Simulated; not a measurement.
**Simulated XPS, UPS and emission spectra of Zr3Cd2**

Aim: the valence spectrum of Zr3Cd2 from He I to hard X-rays, and which orbitals make each feature.

Calculated with an electronic-structure code; DFT, r2SCAN, plane-wave PAW, default files, scalar-relativistic, in the first sound run; inputs show where later runs differ.

## Step 1: Starting point

The structure is orthorhombic, space group Pmmm (No. 47). The conventional cell has a = 5.300 Å, b = 6.520 Å, c = 7.860 Å, α = 90.00°, β = 90.00°, γ = 90.00°. Nearest to Cd lie 2 Zr at 2.65 Å and 2 Cd at 3.26 Å. Cd has 2 Cd at 3.26 Å nearest. Nearest to Zr lie 2 Zr at 2.65 Å. Nearest to Zr lie 2 Cd at 2.65 Å. Farther neighbours are not listed.

## Step 2: The base run

The base run gives the projected DOS, from which the spectra are built. The DOS is taken on a denser mesh than the density.

input.yaml

```yaml
crystal:
  lattice:
    - [5.3, 0.0, 0.0]
    - [0.0, 6.52, 0.0]
    - [0.0, 0.0, 7.86]
  atoms:
    - { symbol: Cd, position: [0.5, 0.0, 0.5] }
    - { symbol: Cd, position: [0.5, 0.5, 0.5] }
    - { symbol: Zr, position: [0.0, 0.0, 0.0] }
    - { symbol: Zr, position: [0.5, 0.0, 0.0] }
    - { symbol: Zr, position: [0.0, 0.0, 0.5] }
kpoints:
  mp_grid: { grid: [8, 6, 6] }
  band_path:
    path:
      - [0.0, 0.0, 0.0]
      - [0.5, 0.0, 0.0]
      - [0.5, 0.5, 0.0]
      - [0.0, 0.5, 0.0]
      - [0.0, 0.0, 0.0]
      - [0.0, 0.0, 0.5]
      - [0.5, 0.0, 0.5]
      - [0.5, 0.5, 0.5]
      - [0.0, 0.5, 0.5]
      - [0.0, 0.0, 0.5]
    npoints: 10
scf:
  occupations: { method: fermi_dirac, width: 0.05 }
  n_extra_bands: 14
hamiltonian:
  xc: r2scan
  pseudopotentials: { kind: paw }
output:
  forces: true
  stress: true
  dos:
    projected: true
    de: 0.05
    e_range: [-36, 12]
    nscf_kmesh: { grid: [12, 10, 8] }
  fatbands: true
```

Run with:

```
dft run input.yaml --threads 2 --pin off --max-ram 4096MiB --backend cpu --events-out ev --progress --plain --runs-dir out
```

Numbers of over 12 decimals in the logs are rounded to 6 here.

The program printed:

```text
scf.n_extra_bands = 14 over 38 filled bands (N_el = 76.0): the run solves 52 bands
Engine: dft, aarch64-unknown-linux-gnu
Pseudopotentials: kind: paw
Pseudopotential: Cd, paw, valence charge 20, recommended cutoff 500 eV (meta_gga), Cd.paw
Pseudopotential: Zr, paw, valence charge 12, recommended cutoff 500 eV (meta_gga), Zr.paw
Functional definition: r2SCAN
  parameter k0 = 0.174
  parameter k1 = 0.065
  parameter a1 = 4.9479
  exchange = r2scan_x(k0 = k0, k1 = k1, a1 = a1)
  correlation = r2scan_c
Crystal: 5 atoms, lattice volume = 271.610 Å³
Basis set: ecut = 500 eV, 6909 PW (Γ), exchange–correlation on 160×192×240 points (64 copies of the dense FFT grid, shifted against one another)
Bands: 52, of which v1, the nominal top of the filled ones, is band 38 counted from 1 (37 counted from 0)
Symmetry: 8 space group operations
Space group: Pmmm (ITA 47), of the structure as read, at distance tolerance 6.5e-5 Å
k-points: 80 of 288
Non-local potential: Cd, projectors of the file, l = 0: 3, l = 1: 2, l = 2: 2, l = 3: 1
Non-local potential: Zr, projectors of the file, l = 0: 3, l = 1: 2, l = 2: 2, l = 3: 2
PAW form: soft (Blöchl's): semilocal exchange-correlation on the pseudo side does not see the compensation charge
PAW frozen core: Cd, regenerated for the run's functional (the file was generated under x = pbe(κ = 0.804, μ = 0.219515), c = pbe(β = 0.066725))
PAW frozen core: Zr, regenerated for the run's functional (the file was generated under x = pbe(κ = 0.804, μ = 0.219515), c = pbe(β = 0.066725))
PAW one-centre angular grid: Cd, 590 points (default); XC on 160 Gauss nodes
PAW one-centre angular grid: Zr, 590 points (default); XC on 160 Gauss nodes
Initial density: superposition of atomic densities (neutral atoms: chi_scale 0, normalization atom), corrected by the library's trained network
Initial wavefunctions: pseudopotential atomic-orbital guess
Functional: x = r2scan, c = r2scan; τ floored in thin density (d = 2e-4 eV/Å³)
SCF iter   1: F=—  HF=-29110.513534 eV  |F-HF|=—  |Δ(HF+E_count)|=         —  Δρ=1.13e-2  dr2=1.71e0  dr2_τ=5.30e-2  ethr=1.77e-3  ⟨swp⟩=6.4  Hψ=15285  notcnv=0  defer=18
preconditioner: auto → LDOS  [metal: Δε(μ)=0.002 eV  Ē_g=7.545 eV  σ=0.050 eV  W_gap=0.01  n_scr=42 (ndim 8)  ℏωp=13.5 eV  f_vac=0.244  D(μ)=9.65/eV (n_scr^D=74)  β→1.0]
SCF iter   2: F=—  HF=-29110.432447 eV  |F-HF|=—  |Δ(HF+E_count)|=   8.11e-2  Δρ=5.06e-3  dr2=8.73e-2  dr2_τ=2.92e-2  ethr=1.77e-3  ⟨swp⟩=2.2  Hψ=5944  notcnv=0  defer=162
SCF iter   3: F=—  HF=-29110.456731 eV  |F-HF|=—  |Δ(HF+E_count)|=   2.43e-2  Δρ=2.75e-3  dr2=5.92e-2  dr2_τ=1.80e-3  ethr=1.15e-4  ⟨swp⟩=2.1  Hψ=7205  notcnv=0  defer=162
SCF iter   4: F=—  HF=-29110.454288 eV  |F-HF|=—  |Δ(HF+E_count)|=   2.44e-3  Δρ=1.03e-3  dr2=6.39e-3  dr2_τ=1.00e-4  ethr=7.79e-5  ⟨swp⟩=2.0  Hψ=6364  notcnv=0  defer=162
SCF iter   5: F=—  HF=-29110.454117 eV  |F-HF|=—  |Δ(HF+E_count)|=   1.71e-4  Δρ=4.95e-4  dr2=1.07e-3  dr2_τ=3.43e-5  ethr=8.41e-6  ⟨swp⟩=2.0  Hψ=5462  notcnv=0  defer=162
SCF iter   6: F=—  HF=-29110.454053 eV  |F-HF|=—  |Δ(HF+E_count)|=   6.46e-5  Δρ=1.82e-4  dr2=1.68e-4  dr2_τ=3.13e-6  ethr=1.41e-6  ⟨swp⟩=2.1  Hψ=5356  notcnv=0  defer=162
SCF iter   7: F=—  HF=-29110.454105 eV  |F-HF|=—  |Δ(HF+E_count)|=   5.21e-5  Δρ=1.02e-4  dr2=3.43e-5  dr2_τ=1.56e-6  ethr=2.21e-7  ⟨swp⟩=2.0  Hψ=5133  notcnv=0  defer=162
SCF iter   8: F=—  HF=-29110.454161 eV  |F-HF|=—  |Δ(HF+E_count)|=   5.67e-5  Δρ=4.09e-5  dr2=6.87e-6  dr2_τ=1.54e-7  ethr=4.52e-8  ⟨swp⟩=2.0  Hψ=6792  notcnv=0  defer=162
SCF iter   9: F=—  HF=-29110.454163 eV  |F-HF|=—  |Δ(HF+E_count)|=   1.95e-6  Δρ=1.64e-5  dr2=1.87e-6  dr2_τ=3.17e-8  ethr=9.04e-9  ⟨swp⟩=2.0  Hψ=5471  notcnv=0  defer=162
SCF iter  10: F=—  HF=-29110.454164 eV  |F-HF|=—  |Δ(HF+E_count)|=   3.32e-7  Δρ=6.52e-6  dr2=2.97e-7  dr2_τ=1.09e-8  ethr=2.46e-9  ⟨swp⟩=2.0  Hψ=5470  notcnv=0  defer=162
SCF iter  11: F=-29110.454164 eV  HF=-29110.454164 eV  |F-HF|=4.23e-9  |Δ(HF+E_count)|=   3.89e-8  Δρ=3.22e-6  dr2=4.34e-8  dr2_τ=1.37e-9  ethr=1.32e-10  ⟨swp⟩=10.5  Hψ=14483  notcnv=0
SCF 1 converged in 11 iterations: F = -29110.454164 eV  dr2 = 4.34e-8
  greatest PAW one-centre occupation: 1.001 electrons in one spin orbital (limit 2), on the Cd atom at site 1 (counted from 0), in its partial waves of l = 1
NSCF: frozen V_eff on 91 k-points
NSCF: frozen V_eff on 210 k-points
SCF converged after 11 iterations
Free energy (F): -29110.454164 eV
Harris-Foulkes:  -29110.454164 eV  (|F-HF|=4.23e-9)
Internal energy: -29110.363780 eV  (E = F + TS)
E sigma→0 (E₀):  -29110.408972 eV
Entropy (-TS):   -0.090383 eV (-18.077 meV/atom)
Fermi energy:    3.952964 eV
--- Per-component energies (eV) ---
  E_band       = -1936.914458
  E_kinetic    = 1991.537963
  E_local      = -14358.909076  (includes V_loc(G=0)·N_el)
  E_nonlocal   = 311.105823
  E_hartree    = 6258.217575
  E_xc         = -789.337501
  E_vxc        = -1107.925891  (∫ρ·V_xc dr)
  E_paw        = -17123.584904  (= ΣΔE_a)
  E_vpaw       = -1363.007834  (= ΣTr[D̂ρ^β])
  E_aug_tail   = 0.000040  (compensation charges beyond the density's cutoff)
  E_vtau       = 73.852568  (kinetic-family band-sum trace: ∫τ·v_τ [+ j·A + Jᵃ·Aᵃ] dr)
  E_ewald      = -5397.769934
  E_core_change = -1.623766  (= ΣΔE_core)
  E_smearing   = -0.090383  (= −TS)
  E_closure    = 0.000000  (closes the sum)
  Σ components = -29110.454164   (vs F -29110.454164, Δ=0.00e0)
--- Forces (eV/Å), atoms counted from 1 ---
  atom   1  Cd    -0.00000000     0.00000000     0.00000000
  atom   2  Cd     0.00000000    -0.00000000     0.00000000
  atom   3  Zr    -0.00000000    -0.00000000     0.00000000
  atom   4  Zr    -0.00000000     0.00000000     0.00000000
  atom   5  Zr    -0.00000000     0.00000000     0.00000000
  max |Σ_I F_I| component: 1.16e-28 eV/Å
--- Stress (GPa, compression-positive) ---
        1.036960      -0.000000       0.000000
       -0.000000      -3.767414      -0.000000
        0.000000      -0.000000      -8.057697
  P = ⅓ Tr σ = -3.5961 GPa (-35.961 kbar)
--- Band table (eV; the first three rows and the last of 80) ---
  k-point 0: bands = [... 34 lower, 2.5357, 2.8983, 3.4667, 3.7780, 3.8290, 3.9338, 4.8441, 5.1039, ... 10 higher]
  k-point 1: bands = [... 34 lower, 2.5365, 2.7797, 3.5454, 3.6580, 3.8770, 4.1067, 4.8419, 5.1124, ... 10 higher]
  k-point 2: bands = [... 34 lower, 2.5653, 2.6263, 3.5480, 3.7062, 3.8860, 4.3598, 4.8376, 5.0524, ... 10 higher]
  k-point 79: bands = [... 34 lower, 3.5207, 3.5500, 3.7269, 3.8419, 4.2609, 4.4953, 4.6206, 4.7948, ... 10 higher]
```

The job ended after 3.5 min (2 threads of Arm Neoverse V1, shared host; peak memory 2.1 GiB).

In the SCF lines HF is the Harris–Foulkes energy and dr2 the Hartree energy of the density residual, in eV; the loop may stop once dr2 is under the threshold and the program's other checks hold. Hψ counts applications of the Hamiltonian.

This step gave:

* free energy: -29110.4542 eV
* energy at zero smearing: -29110.4090 eV
* smearing term TS: 0.09038 eV
* Fermi energy: 3.953 eV
* symmetry operations: 8
* pressure: -3.596 GPa
* zero of energy: Fermi level
* share of occupied states in no projected shell: 0.0219 of the occupied states in the window
* DOS at the Fermi level: 10.29 states/eV/cell

The electronic bands at the labelled points (eV, zero at the Fermi level; # counts the bands kept):

```csv
point,#15,#16,#17,#18,#19,#20,#21,#22
Γ,-1.40,-1.04,-0.47,-0.16,-0.11,-0.01,0.91,1.17
halfway,-1.12,-0.85,-0.65,-0.48,-0.17,0.10,0.16,0.90
X,-0.73,-0.37,-0.13,-0.07,0.11,0.23,0.25,0.40
halfway,-0.70,-0.16,-0.04,0.10,0.16,0.35,0.46,0.48
S,-0.68,-0.25,-0.02,0.07,0.29,0.52,0.61,0.85
halfway,-1.09,-0.75,-0.27,-0.07,0.16,0.40,0.40,0.58
Y,-1.40,-0.94,-0.29,-0.11,0.14,0.53,0.68,1.07
halfway,-1.40,-0.99,-0.40,-0.04,-0.04,0.34,0.77,1.26
Γ,-1.40,-1.04,-0.47,-0.16,-0.11,-0.01,0.91,1.17
halfway,-1.40,-1.25,-0.34,-0.32,-0.05,0.29,0.90,1.18
Z,-1.37,-1.35,-0.43,-0.12,-0.09,0.58,0.90,0.99
halfway,-1.10,-0.79,-0.73,-0.10,0.00,0.17,0.42,0.59
U,-0.66,-0.44,-0.28,-0.08,0.01,0.17,0.49,0.82
halfway,-0.56,-0.42,-0.07,0.02,0.02,0.42,0.69,0.83
R,-0.42,-0.39,-0.21,-0.10,0.32,0.56,0.68,0.86
halfway,-1.15,-0.71,-0.05,0.02,0.29,0.35,0.51,0.59
T,-1.39,-1.18,-0.11,-0.11,0.26,0.43,0.49,0.67
halfway,-1.40,-1.29,-0.14,-0.06,0.17,0.40,0.67,0.76
Z,-1.37,-1.35,-0.43,-0.12,-0.09,0.58,0.90,0.99
```

Of the projections kept (Cd s, Cd d, Zr s, Zr d, not projected), the largest for each band there; the rest of the weight can lie on other orbitals:

```csv
point,#15,#16,#17,#18,#19,#20,#21,#22
Γ,Zr d 1.00,Zr d 0.72,not projected 1.00,not projected 1.00,Zr d 0.83,Zr d 0.99,Zr d 0.97,Zr d 0.67
X,Zr d 0.79,Cd s 0.80,Zr d 0.88,Zr d 0.83,Zr d 0.94,Zr s 0.67,Zr d 0.96,Zr d 1.00
S,Zr d 0.82,Zr d 0.73,Zr d 0.85,Zr d 0.93,Zr d 0.99,Zr d 0.88,Zr s 0.75,Zr d 0.76
Y,Zr d 1.00,Zr d 0.74,Zr d 0.95,not projected 1.00,Zr d 0.87,Zr d 0.82,Zr d 0.93,not projected 0.99
Γ,Zr d 1.00,Zr d 0.72,not projected 1.00,not projected 1.00,Zr d 0.83,Zr d 0.99,Zr d 0.97,Zr d 0.67
Z,Zr d 0.72,Cd s 0.62,not projected 0.53,Zr d 0.68,Zr d 0.94,Zr d 0.90,Zr d 0.97,Zr d 0.53
```

The DOS has structure finer than the step of the table below, so its rows give means over 1 eV, whole bins alone (the curve runs from -30.9 to 2.02 eV). Peaks (eV: height): total -29.4: 24.7, -29.0: 29.3, -28.5: 22.8, -8.8: 63.5; Cd 4d -8.8: 63.4; Zr 4d -0.1: 8.73, 0.2: 8.95, 0.9: 8.70, 1.2: 8.39; Zr 5s -1.8: 1.46, -1.6: 1.47, -1.2: 1.20, -0.7: 1.06; Cd 5s -4.5: 1.23, -4.0: 1.28, -2.9: 1.46, 0.9: 0.720.

* holds the states left over by the projection beside any projected weight of its own, shared among the starred shells. The DOS by E, zero at the Fermi level; means over each step; 7 of 8 lines; values in states/eV/cell:

```csv
E (eV),total,Cd 4d,Zr 4d,Zr 5s,Cd 5s,Zr 5p*,Cd 5p*
-30,0,0,0,0,0,0,0
-29,12.1,0.00766,0.0401,0.0227,0.0168,0,2.9e-4
-28,4.71,0,0.0389,0.0178,1.7e-4,0,0
-27,1.17,0,0.00805,0.00469,0,0,0
-26,0,0,0,0,0,0,0
-25,0,0,0,0,0,0,0
-24,0,0,0,0,0,0,0
-23,0,0,0,0,0,0,0
-22,0,0,0,0,0,0,0
-21,0,0,0,0,0,0,0
-20,0,0,0,0,0,0,0
-19,0,0,0,0,0,0,0
-18,0,0,0,0,0,0,0
-17,0,0,0,0,0,0,0
-16,0,0,0,0,0,0,0
-15,0,0,0,0,0,0,0
-14,0,0,0,0,0,0,0
-13,0,0,0,0,0,0,0
-12,0,0,0,0,0,0,0
-11,0,0,0,0,0,0,0
-10,0.504,0.473,0.0229,0.00598,0.00138,5.9e-4,1.9e-4
-9,19.1,19.0,0.0904,0.0127,0.0178,0.0120,0.00289
-8,0.396,0.393,5.4e-4,2.2e-4,0.00163,1.0e-4,4.6e-5
-7,0,0,0,0,0,0,0
-6,0,0,0,0,0,0,0
-5,0.665,0.0175,0.0481,0.202,0.394,0.00237,0.00115
-4,1.27,0.0161,0.0838,0.247,0.909,0.0132,0.00423
-3,1.27,0.00329,0.250,0.279,0.689,0.0298,0.0189
-2,2.75,0.0119,0.982,1.03,0.592,0.0825,0.0486
-1,5.79,0.0154,4.39,0.817,0.227,0.212,0.132
0,9.01,0.0275,6.87,0.740,0.212,0.706,0.457
1,9.21,0.0408,7.10,0.604,0.369,0.661,0.430
```

This run's widths, added to any smearing of the DOS itself: Gaussian 0.1 eV, Lorentzian 0.2 eV plus 0.08 an eV of depth. Table of intensity by binding energy, zero at the Fermi level; values in % of the maximum within 13 eV:

```csv
binding energy (eV),21.2 eV,60 eV,1486.7 eV,9251.7 eV
0,67.1,1.75,7.85,10.9
2,16.8,1.10,3.78,17.7
4,2.69,1.31,2.61,15.1
6,1.47,2.92,3.11,4.24
8,10.1,26.8,26.9,27.3
10,7.56,19.3,19.5,20.0
12,-,2.56,2.75,3.37
14,-,0.968,1.21,1.99
16,-,0.523,0.841,1.88
18,-,0.348,0.794,2.24
20,-,0.278,0.949,3.12
22,-,0.277,1.40,5.05
24,-,0.378,2.65,10.0
26,-,0.865,7.42,28.6
28,-,2.87,26.4,102
30,-,2.00,18.3,70.9
```

Maxima picked by a test of local sharpness, so broad peaks and shoulders can be missing; peaks within 0.45 eV of a curve's cut are left out. Valence peaks, by row:

```csv
photon energy (eV),binding energy (eV),height (% of the maximum within 13 eV),main shell,its share (%)
21.2,8.85,37.38,Cd 4d,97.29
21.2,1.2,82.17,Zr 4d,99.43
21.2,0.15,100,Zr 4d,99.22
60,8.85,100,Cd 4d,99.96
1487,28.7,31.95,Zr 4p,99.61
1487,8.85,100,Cd 4d,99.72
1487,1.25,10.03,Zr 4d,81.41
1487,0.15,11.63,Zr 4d,85.36
9252,28.7,124.1,Zr 4p,99.81
9252,8.85,100,Cd 4d,99
9252,4.4,16.18,Cd 5s,71.74
9252,2.65,17.92,Cd 5s,64.33
9252,1.6,20.02,Zr 5s,40.75
9252,0.2,16.79,Zr 4d,35.79
```

Shapes are the site's partial DOS without matrix elements, which overweights lines from ligand s bands. The intensity, Zr L-beta2 by emission energy less the core level's binding energy, zero at the Fermi level; read off at these points:

```csv
emission energy less the core level's binding energy (eV),"intensity, Zr L-beta2 (% of the unpolarised maximum)"
-30.0,0.470
-29.0,0.644
-28.0,0.681
-27.0,0.551
-26.0,0.410
-25.0,0.328
-24.0,0.290
-23.0,0.277
-22.0,0.279
-21.0,0.291
-20.0,0.311
-19.0,0.339
-18.0,0.375
-17.0,0.421
-16.0,0.479
-15.0,0.554
-14.0,0.654
-13.0,0.793
-12.0,1.00
-11.0,1.38
-10.0,2.11
-9.0,2.74
-8.0,2.65
-7.0,3.10
-6.0,4.39
-5.0,7.25
-4.0,12.3
-3.0,24.7
-2.0,56.4
-1.0,98.4
-0.8,99.9
0.0,78.8
1.0,27.7
```

Shapes are the site's partial DOS without matrix elements, which overweights lines from ligand s bands. Emission peaks, by row:

```csv
line,energy (eV),height (%)
Zr L-beta2,-0.75,100
```

Recipe: projected DOS times atomic cross section and asymmetry factor (unpolarised light, 60° from the beam), occupied states only, Fermi edge at 20 K, a Lorentzian width of 0.2 eV growing by 0.08 eV per eV of binding energy, and a resolution of 0.1 eV. Curves are cut 10 eV under the photon energy, above any shell that the free atom's threshold puts out of reach, or at the lower edge of the window: 11.2 eV at 21.2 eV, 30.9 eV at 60 eV, 30.9 eV at 1486.7 eV and 30.9 eV at 9251.7 eV. A star in tables and legends marks shells that hold the states left over by the projection (2.2 % of the filled ones), a stand-in for orbitals that the files don't project on. Matrix elements of the solid and inelastic losses aren't modelled, nor non-dipole terms, which matter above 3 keV.

Share of each shell in the spectrum's area (%), by photon energy:

```csv
shell,21.2 eV,60 eV,1486.7 eV,9251.7 eV
Cd 5s,0.0,0.2,1.1,5.6
Cd 4d,26.8,90.3,51.6,21.7
Zr 5s,0.2,0.2,0.7,3.1
Zr 4p,0.0,7.7,41.3,68.0
Zr 4d,72.8,1.7,5.2,1.3
```

Cross sections used, in Mb an electron:

```csv
shell,21.2 eV,60 eV,1486.7 eV,9251.7 eV
Cd 5s,0.0084,0.029,3.6e-4,1.0e-5
Cd 4d,0.96,2.1,0.0026,6.4e-6
Zr 5s,0.033,0.028,2.2e-4,5.6e-6
Zr 4p,-,0.21,0.0024,2.3e-5
Zr 4d,5.5,0.081,5.6e-4,8.7e-7
```

At this lattice the functional leaves a pressure of -3.6 GPa, which narrows the bands against the functional's own equilibrium. At the Fermi level the DOS is 10.29 states/eV a cell, and on the broadened curves Zr 4d holds 79 % of the total there.

(Continued in part 2 of 3.)

[Logs are printed without paths, hosts, clocks, repeated set-up lines and the standing remarks that a program may print on its own settings, such as how far it seeks lower states.]

[Hosts, paths, dates, database ids (printed as entryN), source tags and the programs' standing remarks are cut or masked in the printed files.]

[Maps of the electrostatic potential energy from the program leave out the sawtooth potential of an applied field or a dipole correction, so their vacuum need not be flat; work functions include it.]

[Peak lists hold at most the 14 tallest peaks of each spectrum; further lines can be left out.]
